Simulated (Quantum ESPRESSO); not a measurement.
# Grüneisen parameters and expansion of BeS (F-43m), part 3 of 8

Which modes of BeS drive its thermal expansion?

Experimental results on record:
- heat capacity C_P per formula unit 34.2 J/mol/K and bulk modulus 105 GPa near room temperature (given in “High-Throughput Prediction of Finite-Temperature Properties using the Quasi-Harmonic Approximation”, 2016, arXiv:1603.06924)

Quantum ESPRESSO 7.5; DFT LDA, scalar-relativistic, plane waves, PseudoDojo norm-conserving pseudopotentials.

So far. Step 2 (A first coarse run): The start is under -3.2 GPa at this level and looks like an insulator or semiconductor on this mesh. Step 3 (Finding the static equilibrium): After the last step pw.x solved the final cell once more on a basis chosen for it, which moves the energy without moving the atoms.

The database entry behind the starting cell differs from later determinations by our own check (0.1 to 0.3 % short, probably kX units), so it need not match the best structure at ambient conditions.

## (4) Self-consistent run

A tight ground state at this cell gives the energy of this member; its pressure is the stress at this cutoff, which can carry an offset from the finite basis.

scf.in

```
 &control
    calculation='scf',
    prefix='x',
    outdir='./tmp',
    pseudo_dir='./pseudo',
    tprnfor=.true.,
    tstress=.true.,
 /
 &system
    ibrav=0,
    nat=2,
    ntyp=2,
    ecutwfc=88.0,
    occupations='fixed',
    nbnd=7,
 /
 &electrons
    conv_thr=1.0d-12,
    mixing_beta=0.7,
    electron_maxstep=100,
 /
ATOMIC_SPECIES
 Be      9.0122  Be.upf
 S      32.0600  S.upf
CELL_PARAMETERS angstrom
     0.000000000    2.397874963    2.397874963
     2.397874963    0.000000000    2.397874963
     2.397874963    2.397874963    0.000000000
ATOMIC_POSITIONS crystal
 Be     0.000000000   0.000000000   0.000000000
 S      0.250000000   0.250000000   0.250000000
K_POINTS automatic
 8 8 8 0 0 0
```

Started as:

```sh
> OMP_NUM_THREADS=1 mpirun -n 8 pw.x -nk 8 -in scf.in > scf.out
```

The program printed:

```text
[banner, memory and clock lines left out]
Program PWSCF v.7.5

     Message from routine setup:
     using ibrav=0 with symmetry is DISCOURAGED, use correct ibrav instead

     G-vector sticks info

     bravais-lattice index     =            0
     lattice parameter (alat)  =       6.4083  a.u.
     unit-cell volume          =     186.0828 (a.u.)^3
     number of atoms/cell      =            2
     number of atomic types    =            2
     number of electrons       =        10.00
     number of Kohn-Sham states=            7
     kinetic-energy cutoff     =      88.0000  Ry
     charge density cutoff     =     352.0000  Ry
     scf convergence threshold =      1.0E-12
     mixing beta               =       0.7000
     number of iterations used =            8  plain     mixing
     Exchange-correlation= SLA  PW   NOGX NOGC
                           (   1   4   0   0   0   0   0)

     celldm(1)=   6.408264  celldm(2)=   0.000000  celldm(3)=   0.000000
     celldm(4)=   0.000000  celldm(5)=   0.000000  celldm(6)=   0.000000

     crystal axes: (cart. coord. in units of alat)
               a(1) = (   0.000000   0.707107   0.707107 )
               a(2) = (   0.707107   0.000000   0.707107 )
               a(3) = (   0.707107   0.707107   0.000000 )

     reciprocal axes: (cart. coord. in units 2 pi/alat)
               b(1) = ( -0.707107  0.707107  0.707107 )
               b(2) = (  0.707107 -0.707107  0.707107 )
               b(3) = (  0.707107  0.707107 -0.707107 )

     PseudoPot. # 1 for Be read from file:
     ./pseudo/Be.upf
     Pseudo is Norm-conserving, Zval =  4.0
     Using radial grid of 1358 points,  4 beta functions with:
                l(1) =   0
                l(2) =   0
                l(3) =   1
                l(4) =   1

     PseudoPot. # 2 for S  read from file:
     ./pseudo/S.upf
     Pseudo is Norm-conserving + core correction, Zval =  6.0
     Using radial grid of 1132 points,  6 beta functions with:
                l(1) =   0
                l(2) =   0
                l(3) =   1
                l(4) =   1
                l(5) =   2
                l(6) =   2

     atomic species   valence    mass     pseudopotential
     Be                4.00     9.01220     Be( 1.00)
     S                 6.00    32.06000     S ( 1.00)

     24 Sym. Ops. (no inversion) found

   Cartesian axes

     site n.     atom                  positions (alat units)
         1        Be     tau(   1) = (   0.0000000   0.0000000   0.0000000  )
         2        S      tau(   2) = (   0.3535534   0.3535534   0.3535534  )

     number of k points=    29
                       cart. coord. in units 2pi/alat
        k(    1) = (   0.0000000   0.0000000   0.0000000), wk =   0.0039062
        k(    2) = (   0.0883883   0.0883883  -0.0883883), wk =   0.0312500
        k(    3) = (   0.1767767   0.1767767  -0.1767767), wk =   0.0312500
        k(    4) = (   0.2651650   0.2651650  -0.2651650), wk =   0.0312500
        k(    5) = (  -0.3535534  -0.3535534   0.3535534), wk =   0.0156250
        k(    6) = (   0.1767767   0.0000000   0.0000000), wk =   0.0234375
        k(    7) = (   0.2651650   0.0883883  -0.0883883), wk =   0.0937500
        k(    8) = (   0.3535534   0.1767767  -0.1767767), wk =   0.0937500
        k(    9) = (  -0.2651650  -0.4419417   0.4419417), wk =   0.0937500
        k(   10) = (  -0.1767767  -0.3535534   0.3535534), wk =   0.0937500
        k(   11) = (  -0.0883883  -0.2651650   0.2651650), wk =   0.0937500
        k(   12) = (   0.0000000  -0.1767767   0.1767767), wk =   0.0468750
        k(   13) = (   0.3535534   0.0000000   0.0000000), wk =   0.0234375
        k(   14) = (   0.4419417   0.0883883  -0.0883883), wk =   0.0937500
        k(   15) = (  -0.1767767  -0.5303301   0.5303301), wk =   0.0937500
        k(   16) = (  -0.0883883  -0.4419417   0.4419417), wk =   0.0937500
[...]
k(   22) = (   0.3535534   0.1767767   0.0000000), wk =   0.0937500
        k(   23) = (  -0.2651650  -0.4419417   0.6187184), wk =   0.1875000
        k(   24) = (  -0.1767767  -0.3535534   0.5303301), wk =   0.0937500
        k(   25) = (  -0.1767767  -0.5303301   0.7071068), wk =   0.0937500
        k(   26) = (  -0.0883883  -0.4419417   0.6187184), wk =   0.1875000
        k(   27) = (   0.0000000  -0.3535534   0.5303301), wk =   0.0937500
        k(   28) = (  -0.7071068   0.1767767  -0.0000000), wk =   0.0468750
        k(   29) = (  -0.7071068   0.3535534   0.0000000), wk =   0.0234375

     Dense  grid:    20827 G-vectors     FFT dimensions: (  40,  40,  40)

     Initial potential from superposition of free atoms

     starting charge       9.9998, renormalised to      10.0000
     Starting wfcs are    6 randomized atomic wfcs +    1 random wfcs

     per-process dynamical memory:    17.2 Mb

     Self-consistent Calculation

     iteration #  1     ecut=    88.00 Ry     beta= 0.70
     Davidson diagonalization with overlap
     ethr =  1.00E-02,  avg # of iterations =  5.5

     Threshold (ethr) on eigenvalues was too large:
     Diagonalizing with lowered threshold

     Davidson diagonalization with overlap
     ethr =  4.62E-04,  avg # of iterations =  3.1

     total energy              =     -49.93807645 Ry
     estimated scf accuracy    <       0.04812364 Ry

     iteration #  2     ecut=    88.00 Ry     beta= 0.70
     Davidson diagonalization with overlap
     ethr =  4.81E-04,  avg # of iterations =  1.9

     total energy              =     -49.94208361 Ry
     estimated scf accuracy    <       0.00209091 Ry

     iteration #  3     ecut=    88.00 Ry     beta= 0.70
     Davidson diagonalization with overlap
     ethr =  2.09E-05,  avg # of iterations =  4.8

     total energy              =     -49.94243997 Ry
     estimated scf accuracy    <       0.00014676 Ry

     iteration #  4     ecut=    88.00 Ry     beta= 0.70
     Davidson diagonalization with overlap
     ethr =  1.47E-06,  avg # of iterations =  5.3

     total energy              =     -49.94246207 Ry
     estimated scf accuracy    <       0.00000340 Ry

     iteration #  5     ecut=    88.00 Ry     beta= 0.70
     Davidson diagonalization with overlap
     ethr =  3.40E-08,  avg # of iterations =  2.8

     total energy              =     -49.94246272 Ry
     estimated scf accuracy    <       0.00000013 Ry

     iteration #  6     ecut=    88.00 Ry     beta= 0.70
     Davidson diagonalization with overlap
     ethr =  1.27E-09,  avg # of iterations =  2.7

     total energy              =     -49.94246277 Ry
     estimated scf accuracy    <       0.00000002 Ry

     iteration #  7     ecut=    88.00 Ry     beta= 0.70
     Davidson diagonalization with overlap
     ethr =  1.70E-10,  avg # of iterations =  2.0

     total energy              =     -49.94246277 Ry
     estimated scf accuracy    <          1.3E-10 Ry

     iteration #  8     ecut=    88.00 Ry     beta= 0.70
     Davidson diagonalization with overlap
     ethr =  1.33E-12,  avg # of iterations =  5.0

     total energy              =     -49.94246277 Ry
     estimated scf accuracy    <          2.5E-11 Ry

     iteration #  9     ecut=    88.00 Ry     beta= 0.70
     Davidson diagonalization with overlap
     ethr =  2.46E-13,  avg # of iterations =  2.6

     total energy              =     -49.94246277 Ry
     estimated scf accuracy    <          1.1E-12 Ry

     iteration # 10     ecut=    88.00 Ry     beta= 0.70
     Davidson diagonalization with overlap
     ethr =  1.00E-13,  avg # of iterations =  1.5

     End of self-consistent calculation

          k = 0.0000 0.0000 0.0000 (  2637 PWs)   bands (ev):

   -91.5171  -8.1386   5.7563   5.7563   5.7563  11.2678  11.7015

          k = 0.0884 0.0884-0.0884 (  2634 PWs)   bands (ev):

   -91.5171  -7.9525   4.4976   5.5424   5.5424  11.2576  11.6404

          k = 0.1768 0.1768-0.1768 (  2596 PWs)   bands (ev):

   -91.5170  -7.4370   2.3054   5.1214   5.1214  11.2526  12.1974

          k = 0.2652 0.2652-0.2652 (  2590 PWs)   bands (ev):

   -91.5170  -6.7730   0.4633   4.7859   4.7859  11.2348  12.2465

          k =-0.3536-0.3536 0.3536 (  2608 PWs)   bands (ev):

   -91.5170  -6.4204  -0.3008   4.6642   4.6642  11.2232  12.1610

          k = 0.1768 0.0000 0.0000 (  2633 PWs)   bands (ev):

   -91.5171  -7.8906   4.7655   5.1233   5.1233  10.7956  12.2662

          k = 0.2652 0.0884-0.0884 (  2604 PWs)   bands (ev):

   -91.5170  -7.4838   3.0041   4.6249   4.8562  10.9009  12.6054

          k = 0.3536 0.1768-0.1768 (  2576 PWs)   bands (ev):

   -91.5170  -6.8551   1.1053   4.3288   4.3741  11.1583  12.6612

          k =-0.2652-0.4419 0.4419 (  2582 PWs)   bands (ev):

   -91.5170  -6.3544  -0.0283   3.9396   4.3308  11.2841  12.5412

          k =-0.1768-0.3536 0.3536 (  2595 PWs)   bands (ev):

   -91.5170  -6.4749   0.2225   3.7471   4.6180  11.5700  12.5325

          k =-0.0884-0.2652 0.2652 (  2604 PWs)   bands (ev):

   -91.5170  -7.0775   1.6770   3.8944   5.0893  11.8251  12.4309

          k = 0.0000-0.1768 0.1768 (  2605 PWs)   bands (ev):

   -91.5171  -7.6554   3.4666   4.5243   5.5140  11.6450  11.8396

          k = 0.3536 0.0000 0.0000 (  2610 PWs)   bands (ev):

   -91.5170  -7.2042   2.9430   4.0417   4.0417  10.0092  12.2431

          k = 0.4419 0.0884-0.0884 (  2590 PWs)   bands (ev):

   -91.5170  -6.6832   1.6898   3.4668   3.6886  10.0286  12.0255

          k =-0.1768-0.5303 0.5303 (  2587 PWs)   bands (ev):

   -91.5170  -6.1727   0.6438   2.7022   3.6787  10.2951  13.4202

          k =-0.0884-0.4419 0.4419 (  2588 PWs)   bands (ev):

   -91.5170  -6.0932   0.5109   2.2196   4.0095  10.7462  14.3792

          k = 0.0000-0.3536 0.3536 (  2582 PWs)   bands (ev):

[...]
k = 0.5303-0.0000 0.0000 (  2594 PWs)   bands (ev):

[...]
k =-0.0884-0.6187 0.6187 (  2591 PWs)   bands (ev):

[...]
k = 0.0000-0.5303 0.5303 (  2586 PWs)   bands (ev):

[...]
k =-0.7071 0.0000 0.0000 (  2586 PWs)   bands (ev):

[...]
k = 0.3536 0.1768 0.0000 (  2601 PWs)   bands (ev):

   -91.5170  -7.0141   2.0796   3.4866   4.5702  11.1262  12.9385

          k =-0.2652-0.4419 0.6187 (  2598 PWs)   bands (ev):

   -91.5170  -6.4268   0.8494   2.9424   4.0664  11.5978  12.4685

          k =-0.1768-0.3536 0.5303 (  2600 PWs)   bands (ev):

   -91.5170  -6.1267   0.2555   2.8534   3.8030  11.6567  12.2896

          k =-0.1768-0.5303 0.7071 (  2596 PWs)   bands (ev):

   -91.5170  -6.2170   1.1404   2.7213   3.1935  10.2956  11.9031

          k =-0.0884-0.4419 0.6187 (  2592 PWs)   bands (ev):

   -91.5170  -5.8992   0.9019   1.9292   2.9964  10.9373  13.2253

          k = 0.0000-0.3536 0.5303 (  2597 PWs)   bands (ev):

   -91.5170  -6.0032   0.9555   1.7790   3.4140  11.5463  13.2364

          k =-0.7071 0.1768-0.0000 (  2590 PWs)   bands (ev):

   -91.5170  -5.8122   0.7998   2.4607   2.5387   9.8879  11.5792

          k =-0.7071 0.3536 0.0000 (  2580 PWs)   bands (ev):

   -91.5170  -5.7795   1.3880   1.6482   2.1856  12.0847  14.7206

     highest occupied, lowest unoccupied level (ev):     5.7563    8.5869

!    total energy              =     -49.94246277 Ry
     estimated scf accuracy    <          1.0E-14 Ry

     The total energy is the sum of the following terms:
     one-electron contribution =     -15.75384971 Ry
     hartree contribution      =       7.43164407 Ry
     xc contribution           =     -11.06565837 Ry
     ewald contribution        =     -30.55459877 Ry

     convergence has been achieved in  10 iterations

     Forces acting on atoms (cartesian axes, Ry/au):

     atom    1 type  1   force =    -0.00000000    0.00000000    0.00000000
     atom    2 type  2   force =     0.00000000   -0.00000000    0.00000000

     Total force =     0.000000     Total SCF correction =     0.000000

     Computing stress (Cartesian axis) and pressure

          total   stress  (Ry/bohr**3)                   (kbar)     P=       -0.08
  -0.00000057   0.00000000   0.00000000           -0.08        0.00        0.00
   0.00000000  -0.00000057   0.00000000            0.00       -0.08        0.00
   0.00000000   0.00000000  -0.00000057            0.00        0.00       -0.08

     XML data file, charge density, pseudopotentials, collected wavefunctions
```

Wall time 2.7 s (8 MPI ranks of Arm Neoverse V1, shared host).

On a basis chosen for the relaxed cell the pressure is -0.008 GPa, small enough for phonons.

(Part 3 of 8 ends here.)

[Logs are printed without paths, hosts, clocks, repeated set-up lines and the standing remarks that a program may print on its own settings, such as how far it seeks lower states.]

[Hosts, paths, dates, database ids (printed as entryN), source tags and the programs' standing remarks are cut or masked in the printed files.]

[A step with changed settings may run another functional than the one named; its input shows which.]

[Of the runs on displaced cells, only some may be shown.]
